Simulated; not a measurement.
## SnS2 (P6_3mc): G0W0 under other settings

Aim: change settings of a G0W0 run on SnS2 (P6_3mc) and see what moves.

Main program and level: unnamed code; G0W0 on LDA, plane waves, PAW; PAW set soft_1.

### 1. Set-up

It takes space group P6_3mc (No. 186, hexagonal). The conventional cell has a = 3.676 Å, b = 3.676 Å, c = 12.339 Å, α = 90.00°, β = 90.00°, γ = 120.00°. Nearest to Sn lie 6 S at 2.58 Å. Nearest to S lie 3 Sn at 2.58 Å. Nearest to S lie 3 Sn at 2.58 Å. Farther neighbours and most contacts between anions are not listed.

Structure file:

```cif
data_structure
_symmetry_space_group_name_H-M 'P 1'
_symmetry_Int_Tables_number 1
_cell_length_a 3.6758
_cell_length_b 3.6758
_cell_length_c 12.3389
_cell_angle_alpha 90.000
_cell_angle_beta 90.000
_cell_angle_gamma 120.000
_cell_volume 144.39
loop_
_atom_site_label
_atom_site_type_symbol
_atom_site_fract_x
_atom_site_fract_y
_atom_site_fract_z
_atom_site_occupancy
Sn1 Sn 0.33333 0.66667 0.62501 1
Sn2 Sn 0.66667 0.33333 0.12501 1
S3 S 0.66667 0.33333 0.74340 1
S4 S 0.33333 0.66667 0.24340 1
S5 S 0.00000 0.00000 0.00659 1
S6 S 0.00000 0.00000 0.50659 1
```

The cell and positions are those that the Materials Project relaxed with its own functionals (PBE, PBE+U or r2SCAN), kept fixed. This is not the form that SnS2 usually takes at ambient conditions.

### 2. The base run: 6×6×2 mesh, 175 empty bands, screening to 66 eV, PAW set soft_1 files

Now the one-shot GW correction: screening in the RPA, then the self-energy of the levels asked for. This step takes PAW set soft_1 files.

File input.yaml:

```yaml
crystal:
  lattice:
    - [3.6758468805, 0.0, 0.0]
    - [-1.8379234402, 3.1833767789, 0.0]
    - [0.0, 0.0, 12.33894862]
  atoms:
    - { symbol: Sn, position: [0.33333333, 0.66666667, 0.62501007] }
    - { symbol: Sn, position: [0.66666667, 0.33333333, 0.12501007] }
    - { symbol: S, position: [0.66666667, 0.33333333, 0.74340412] }
    - { symbol: S, position: [0.33333333, 0.66666667, 0.24340412] }
    - { symbol: S, position: [0.0, 0.0, 0.00658781] }
    - { symbol: S, position: [0.0, 0.0, 0.50658781] }
kpoints:
  mp_grid: { grid: [6, 6, 2] }
hamiltonian:
  xc: lda
  pseudopotentials: { kind: paw, paw: { folder: soft_1 }, xc_functional: pbe }
scf:
  occupations: { method: fixed }
gw:
  n_empty_bands: 175
  ecut_chi: 66
  qp_bands: [v2, c2]
  qp_kpoints: band_edges
  screening: { model: contour_deformation }
```

Started as:

```console
$ dft run input.yaml --threads 4 --pin off --max-ram 138240MiB --backend cuda --events-out ev --progress --plain --runs-dir out --devices 1 --max-vram 26GiB
```

Numbers of over 12 decimals in the logs are rounded to 6 here.

The log of the run:

```text
GPUs: using 1 of 1 available (devices: 1).
Engine: dft, x86_64-unknown-linux-gnu
Pseudopotentials: kind: paw
Pseudopotential: Sn, paw, valence charge 14, recommended cutoff 420 eV (normal), soft_1/Sn.paw
Pseudopotential: S, paw, valence charge 6, recommended cutoff 420 eV (normal), soft_1/S.paw
Functional definition: SPW92
  exchange = slater_x
  correlation = pw_c
device memory: the entry about to start is reckoned to put 1.2 GiB on a device that reports 49.0 GiB free (of which the cap on the GPU budget leaves the run 26.0 GiB)
GPU FFT provider: cuFFT
GPU libraries: cuBLAS 13.8.2, cuFFT 12.4.0, cuSOLVER 12.3.4
Crystal: 6 atoms, lattice volume = 144.386 Å³
Basis set: ecut = 420 eV, 2837 PW (Γ)
Bands: 32, of which v1, the nominal top of the filled ones, is band 26 counted from 1 (25 counted from 0)
Symmetry: 12 space group operations
Space group: P63mc (ITA 186), of the structure as read, at distance tolerance 5.2e-5 Å
k-points: 14 of 72
Non-local potential: Sn, projectors of the file, l = 0: 2, l = 1: 2, l = 2: 2, l = 3: 1
Non-local potential: S, projectors of the file, l = 0: 2, l = 1: 2, l = 2: 1
PAW form: soft (Blöchl's): semilocal exchange-correlation on the pseudo side does not see the compensation charge
PAW frozen core: Sn, regenerated for the run's functional, and the local potential with it (the file was generated under x = pbe(κ = 0.804, μ = 0.219515), c = pbe(β = 0.066725))
PAW frozen core: S, regenerated for the run's functional, and the local potential with it (the file was generated under x = pbe(κ = 0.804, μ = 0.219515), c = pbe(β = 0.066725))
PAW one-centre angular grid: Sn, 590 points (default); XC on 64 Gauss nodes
PAW one-centre angular grid: S, 110 points (default); XC on 64 Gauss nodes
Initial density: superposition of atomic densities (chi_scale 0.1, normalization cell, long waves kept (reshape's long-wave potential 0.10 eV rms))
Initial wavefunctions: pseudopotential atomic-orbital guess
GPU buffer pool allocated for 56250 grid points (all kernels)
GPU transforms: local potential and band sums: pruned to the plane-wave sphere, on 25×25×90
Functional: x = slater, c = lda
SCF iter   1: F=—  HF=-15240.136771 eV  |F-HF|=—  |Δ(HF+E_count)|=         —  Δρ=2.89e-2  dr2=1.66e0  ethr=3.10e-3  ⟨swp⟩=4.9  Hψ=1873  notcnv=0  defer=56
preconditioner: auto → Resta (q_TF=auto, 2.301 Å⁻¹)  ε∞=3.1  [insulator: Δε(μ)=1.400 eV  Ē_g=15.520 eV  n_scr=38 (ndim 8)  ℏωp=22.3 eV  f_vac=0.025  ε∞_Penn≈3.1]
SCF iter   2: F=—  HF=-15239.693899 eV  |F-HF|=—  |Δ(HF+E_count)|=   4.43e-1  Δρ=1.45e-2  dr2=3.19e-1  ethr=3.10e-3  ⟨swp⟩=2.2  Hψ=623  notcnv=0  defer=56
SCF iter   3: F=—  HF=-15239.623108 eV  |F-HF|=—  |Δ(HF+E_count)|=   7.08e-2  Δρ=3.04e-3  dr2=1.18e-2  ethr=6.14e-4  ⟨swp⟩=2.6  Hψ=633  notcnv=0  defer=56
[...]
E_vxc        = -491.024591  (∫ρ·V_xc dr)
  E_paw        = -10762.750026  (= ΣΔE_a)
  E_vpaw       = -698.311759  (= ΣTr[D̂ρ^β])
  E_aug_tail   = 0.000556  (compensation charges beyond the density's cutoff)
  E_ewald      = -3003.013266
  E_core_change = 1.462573  (= ΣΔE_core)
  E_smearing   = -0.000000  (= −TS)
  E_closure    = -0.000000  (closes the sum)
  Σ components = -15239.621466   (vs F -15239.621466, Δ=0.00e0)
--- Band table (eV; the first three rows and the last of 14) ---
  k-point 0: bands = [... 22 lower, 5.1897, 5.2648, 5.2648, 5.3483, 7.1626, 8.1824, 8.9065, 8.9878, ... 2 higher]
  k-point 1: bands = [... 22 lower, 5.2300, 5.2300, 5.2300, 5.2300, 7.7707, 7.7707, 8.9464, 8.9464, ... 2 higher]
  k-point 2: bands = [... 22 lower, 4.3551, 5.2677, 5.3497, 5.3927, 8.1044, 8.2239, 9.7028, 10.0124, ... 2 higher]
  k-point 13: bands = [... 22 lower, 4.7233, 4.7233, 4.7249, 4.7249, 7.9310, 7.9310, 11.4106, 11.4106, ... 2 higher]
--- G₀W₀: contour deformation, 6 samples at zero and on the imaginary axis and 1 off it, 72 q-points, 175 empty bands' worth ---
  eigenvalues of the whole cell's RPA ε∞ on this k-mesh (on a slab, of 1 + 4πα/V) = 5.0913, 8.6908, 8.6908; static W/v taken at q = 0 is 0.128683
  bands read: the sum over 201 bands ends inside a degenerate multiplet in 8 slots, whose members it reads at an even weight; the widest, k=1: bands 201 to 204 (counted from 1) at 1/4 each
  gw.qp_kpoints: band_edges: 13 of 14 stored k-points solved, in 1 pass; an edge of the gap read off the rows below is read off those points alone
    valence top: of the k-points left out ik 13 came nearest to being solved in a further pass, in band 25 (counted from 1, as in the quasiparticle table): it holds the edge there only if its correction is more favourable than any solved in that band by at least 0.668 eV; those differ by 0.121 eV
    conduction bottom: of the k-points left out ik 13 came nearest to being solved in a further pass, in band 27 (counted from 1, as in the quasiparticle table): it holds the edge there only if its correction is more favourable than any solved in that band by at least 1.304 eV; those differ by 0.134 eV
    ik  band        ε_KS         Σx   Σc(E_QP)       V_xc       Z   E_QP_lin       E_QP  E_QP is
     0    25      5.2648   -18.2745     2.0765   -16.1260  0.7365     5.1928     5.1930  root
     0    26      5.3483   -18.2726     2.4859   -15.6237  0.7331     5.1848     5.1854  root
     0    27      7.1626   -11.5570    -3.1347   -15.5629  0.7826     8.0434     8.0337  root
     0    28      8.1824   -12.1808    -3.4431   -16.5601  0.7662     9.1385     9.1186  root
     1    25      5.2300   -18.2511     2.0927   -16.0839  0.7358     5.1554     5.1555  root
     1    26      5.2300   -18.2511     2.0927   -16.0839  0.7358     5.1554     5.1555  root
     1    27      7.7707   -12.1779    -3.1878   -16.2544  0.7720     8.6722     8.6594  root
     1    28      7.7707   -12.1779    -3.1878   -16.2544  0.7720     8.6722     8.6594  root
[...]
12    25      4.6840   -17.5584     2.5262   -14.8396  0.7216     4.4904     4.4915  root
    12    26      5.0821   -18.1017     2.4182   -15.5176  0.7294     4.9156     4.9162  root
    12    27      8.0030   -11.3323    -3.4941   -15.7305  0.7528     8.9279     8.9070  root
    12    28      8.0030   -11.3323    -3.4941   -15.7305  0.7528     8.9279     8.9070  root
[key lines of the parts left out:]
SCF converged after 9 iterations
Free energy (F): -15239.621466 eV
Fermi energy:    5.398143 eV
```

The job ended after 18 s (1 × NVIDIA H100 80GB HBM3 (shared by 3 runs) with 4 threads of AMD EPYC 7R13 (Zen 3), shared host; peak memory 1.3 GiB; 17 s of CPU time).

The column dr2 measures how far the density is from self-consistency, as an energy; F and HF (Harris–Foulkes) agree once it is small.

This step gave:

| Property | Result |
| --- | --- |
| bands summed | 201 |
| RPA ε∞ on this mesh (eigenvalues) | 5.091, 8.691, 8.691 |
| plane waves in the screening matrix | 191 |
| q-points in the mesh | 72 |
| G0W0 gap on the mesh | 2.101 eV |
| k of the valence top | 0, 0.1667, 0 |
| k of the conduction bottom | 0, -0.5, 0 |
| starting gap on the mesh | 1.229 eV |
| Z at the valence top | 0.7381 |
| Z at the conduction bottom | 0.7744 |
| least direct G0W0 gap on the computed points | 2.337 eV |

The gap on the mesh goes from 1.23 eV to 2.10 eV, a correction of +0.87 eV. Between the two edge states, bare exchange in place of the xc potential would open the gap by 6.00 eV, and correlation takes back 5.13 eV.

### 3. Variant: no symmetry

input.yaml: that of step 2 with these lines changed.

```diff
@@ -12,2 +12,3 @@
     - { symbol: S, position: [0.0, 0.0, 0.50658781] }
+  symmetry: { detect: false }
 kpoints:
@@ -20,4 +21,4 @@
 gw:
-  n_empty_bands: 175
-  ecut_chi: 66
+  n_empty_bands: 152
+  ecut_chi: 60
   qp_bands: [v2, c2]
```

The log of the run:

```text
GPUs: using 1 of 1 available (devices: 1).
[...]
GPU FFT provider: cuFFT
GPU libraries: cuBLAS 13.8.2, cuFFT 12.4.0, cuSOLVER 12.3.4
Crystal: 6 atoms, lattice volume = 144.386 Å³
Basis set: ecut = 420 eV, 2837 PW (Γ)
Bands: 32, of which v1, the nominal top of the filled ones, is band 26 counted from 1 (25 counted from 0)
Symmetry: 1 space group operations
k-points: 40 of 72 (time reversal used)
[...]
GPU buffer pool allocated for 56250 grid points (all kernels)
[...]
SCF iter   1: F=—  HF=-15240.136213 eV  |F-HF|=—  |Δ(HF+E_count)|=         —  Δρ=2.88e-2  dr2=1.63e0  ethr=3.10e-3  ⟨swp⟩=5.0  Hψ=5244  notcnv=0  defer=160
[...]
SCF iter   9: F=-15239.621466 eV  HF=-15239.621466 eV  |F-HF|=1.86e-8  |Δ(HF+E_count)|=   2.36e-8  Δρ=5.36e-6  dr2=5.93e-8  ethr=1.92e-10  ⟨swp⟩=10.5  Hψ=5829  notcnv=0
SCF 1 converged in 9 iterations: F = -15239.621466 eV  dr2 = 5.93e-8
[...]
NSCF: frozen V_eff on 40 k-points, pencils in batches of 32, up to order 128
[...]
NSCF: frozen V_eff on 40 k-points
G₀W₀ screening: q 1/40
[... further progress lines ...]
SCF converged after 9 iterations
Free energy (F): -15239.621466 eV
[...]
Internal energy: -15239.621466 eV  (E = F + TS)
E sigma→0 (E₀):  -15239.621466 eV
Fermi energy:    5.398167 eV
[...]
--- Band table (eV; the first three rows and the last of 40) ---
  k-point 0: bands = [... 22 lower, 5.1897, 5.2649, 5.2649, 5.3484, 7.1626, 8.1825, 8.9065, 8.9878, ... 2 higher]
  k-point 1: bands = [... 22 lower, 5.2301, 5.2301, 5.2301, 5.2301, 7.7708, 7.7708, 8.9464, 8.9464, ... 2 higher]
  k-point 2: bands = [... 22 lower, 4.3552, 5.2677, 5.3497, 5.3928, 8.1045, 8.2239, 9.7028, 10.0125, ... 2 higher]
  k-point 39: bands = [... 22 lower, 4.8025, 4.8025, 5.0891, 5.0891, 6.8546, 6.8546, 9.8961, 9.8961, ... 2 higher]
[...]
0    25      5.2649   -18.2744     2.1269   -16.1260  0.7378     5.2433     5.2434  root
     0    26      5.3484   -18.2726     2.5422   -15.6237  0.7341     5.2415     5.2417  root
     0    27      7.1626   -11.5569    -3.0748   -15.5628  0.7836     8.1049     8.0936  root
     0    28      8.1825   -12.1808    -3.3775   -16.5601  0.7672     9.2079     9.1843  root
     1    25      5.2301   -18.2511     2.1427   -16.0839  0.7371     5.2055     5.2055  root
     1    26      5.2301   -18.2511     2.1427   -16.0839  0.7371     5.2055     5.2055  root
     1    27      7.7708   -12.1779    -3.1237   -16.2544  0.7730     8.7388     8.7236  root
     1    28      7.7708   -12.1779    -3.1237   -16.2544  0.7730     8.7388     8.7236  root
[...]
39    25      5.0891   -18.1123     2.2621   -15.7813  0.7341     5.0201     5.0202  root
    39    26      5.0891   -18.1123     2.2621   -15.7813  0.7341     5.0201     5.0202  root
    39    27      6.8546   -10.8358    -3.0221   -14.7177  0.7714     7.7257     7.7145  root
    39    28      6.8546   -10.8358    -3.0221   -14.7177  0.7714     7.7257     7.7145  root
```

Run time: 39 s. Hardware: 1 × NVIDIA H100 80GB HBM3 (shared by 3 runs) with 4 threads; peak memory 1.6 GiB.

The G0W0 gap on the mesh is 2.104 eV.

Against the base:

```
              setting  base  variant
          empty bands   175      152
screening cutoff (eV)    66       60
   symmetry detection     -    false
```

```
                                    quantity  variant   base
                    starting gap on the mesh    1.229  1.229
                        G0W0 gap on the mesh    2.104  2.101
least direct G0W0 gap on the computed points    2.342  2.337
                        Z at the valence top    0.739  0.738
                  Z at the conduction bottom    0.775  0.774
```

### 4. Outcome

```
base        : 2.10 eV, 18 s
no symmetry : 2.10 eV, 39 s
```

**Reading.** No symmetry: the gap moves by +0.003 eV and the time by a factor of 2.2. The variant differs from the base in empty bands, screening cutoff and symmetry detection together, so the change can't be laid to one of them. Symmetry itself changes the cost, not the physics. All runs here use a coarse mesh and modest cutoffs; they test settings and are not final values. The many-body steps are scalar-relativistic: spin-orbit coupling is not in them.

[Paths, hosts, dates, memory and timing lines, banners, echoed tables and standing remarks are left out of the program output.]

[Logs are printed without paths, hosts, clocks, repeated set-up lines and the standing remarks that a program may print on its own settings, such as how far it seeks lower states.]

[Runs of the session that timed out or met a known fault of the program may be left out.]

[Cells called generated may have been cut or substituted from an entry of the Crystallography Open Database or the Materials Project.]

[Hosts, paths, dates, database ids (printed as entryN), source tags and the programs' standing remarks are cut or masked in the printed files.]
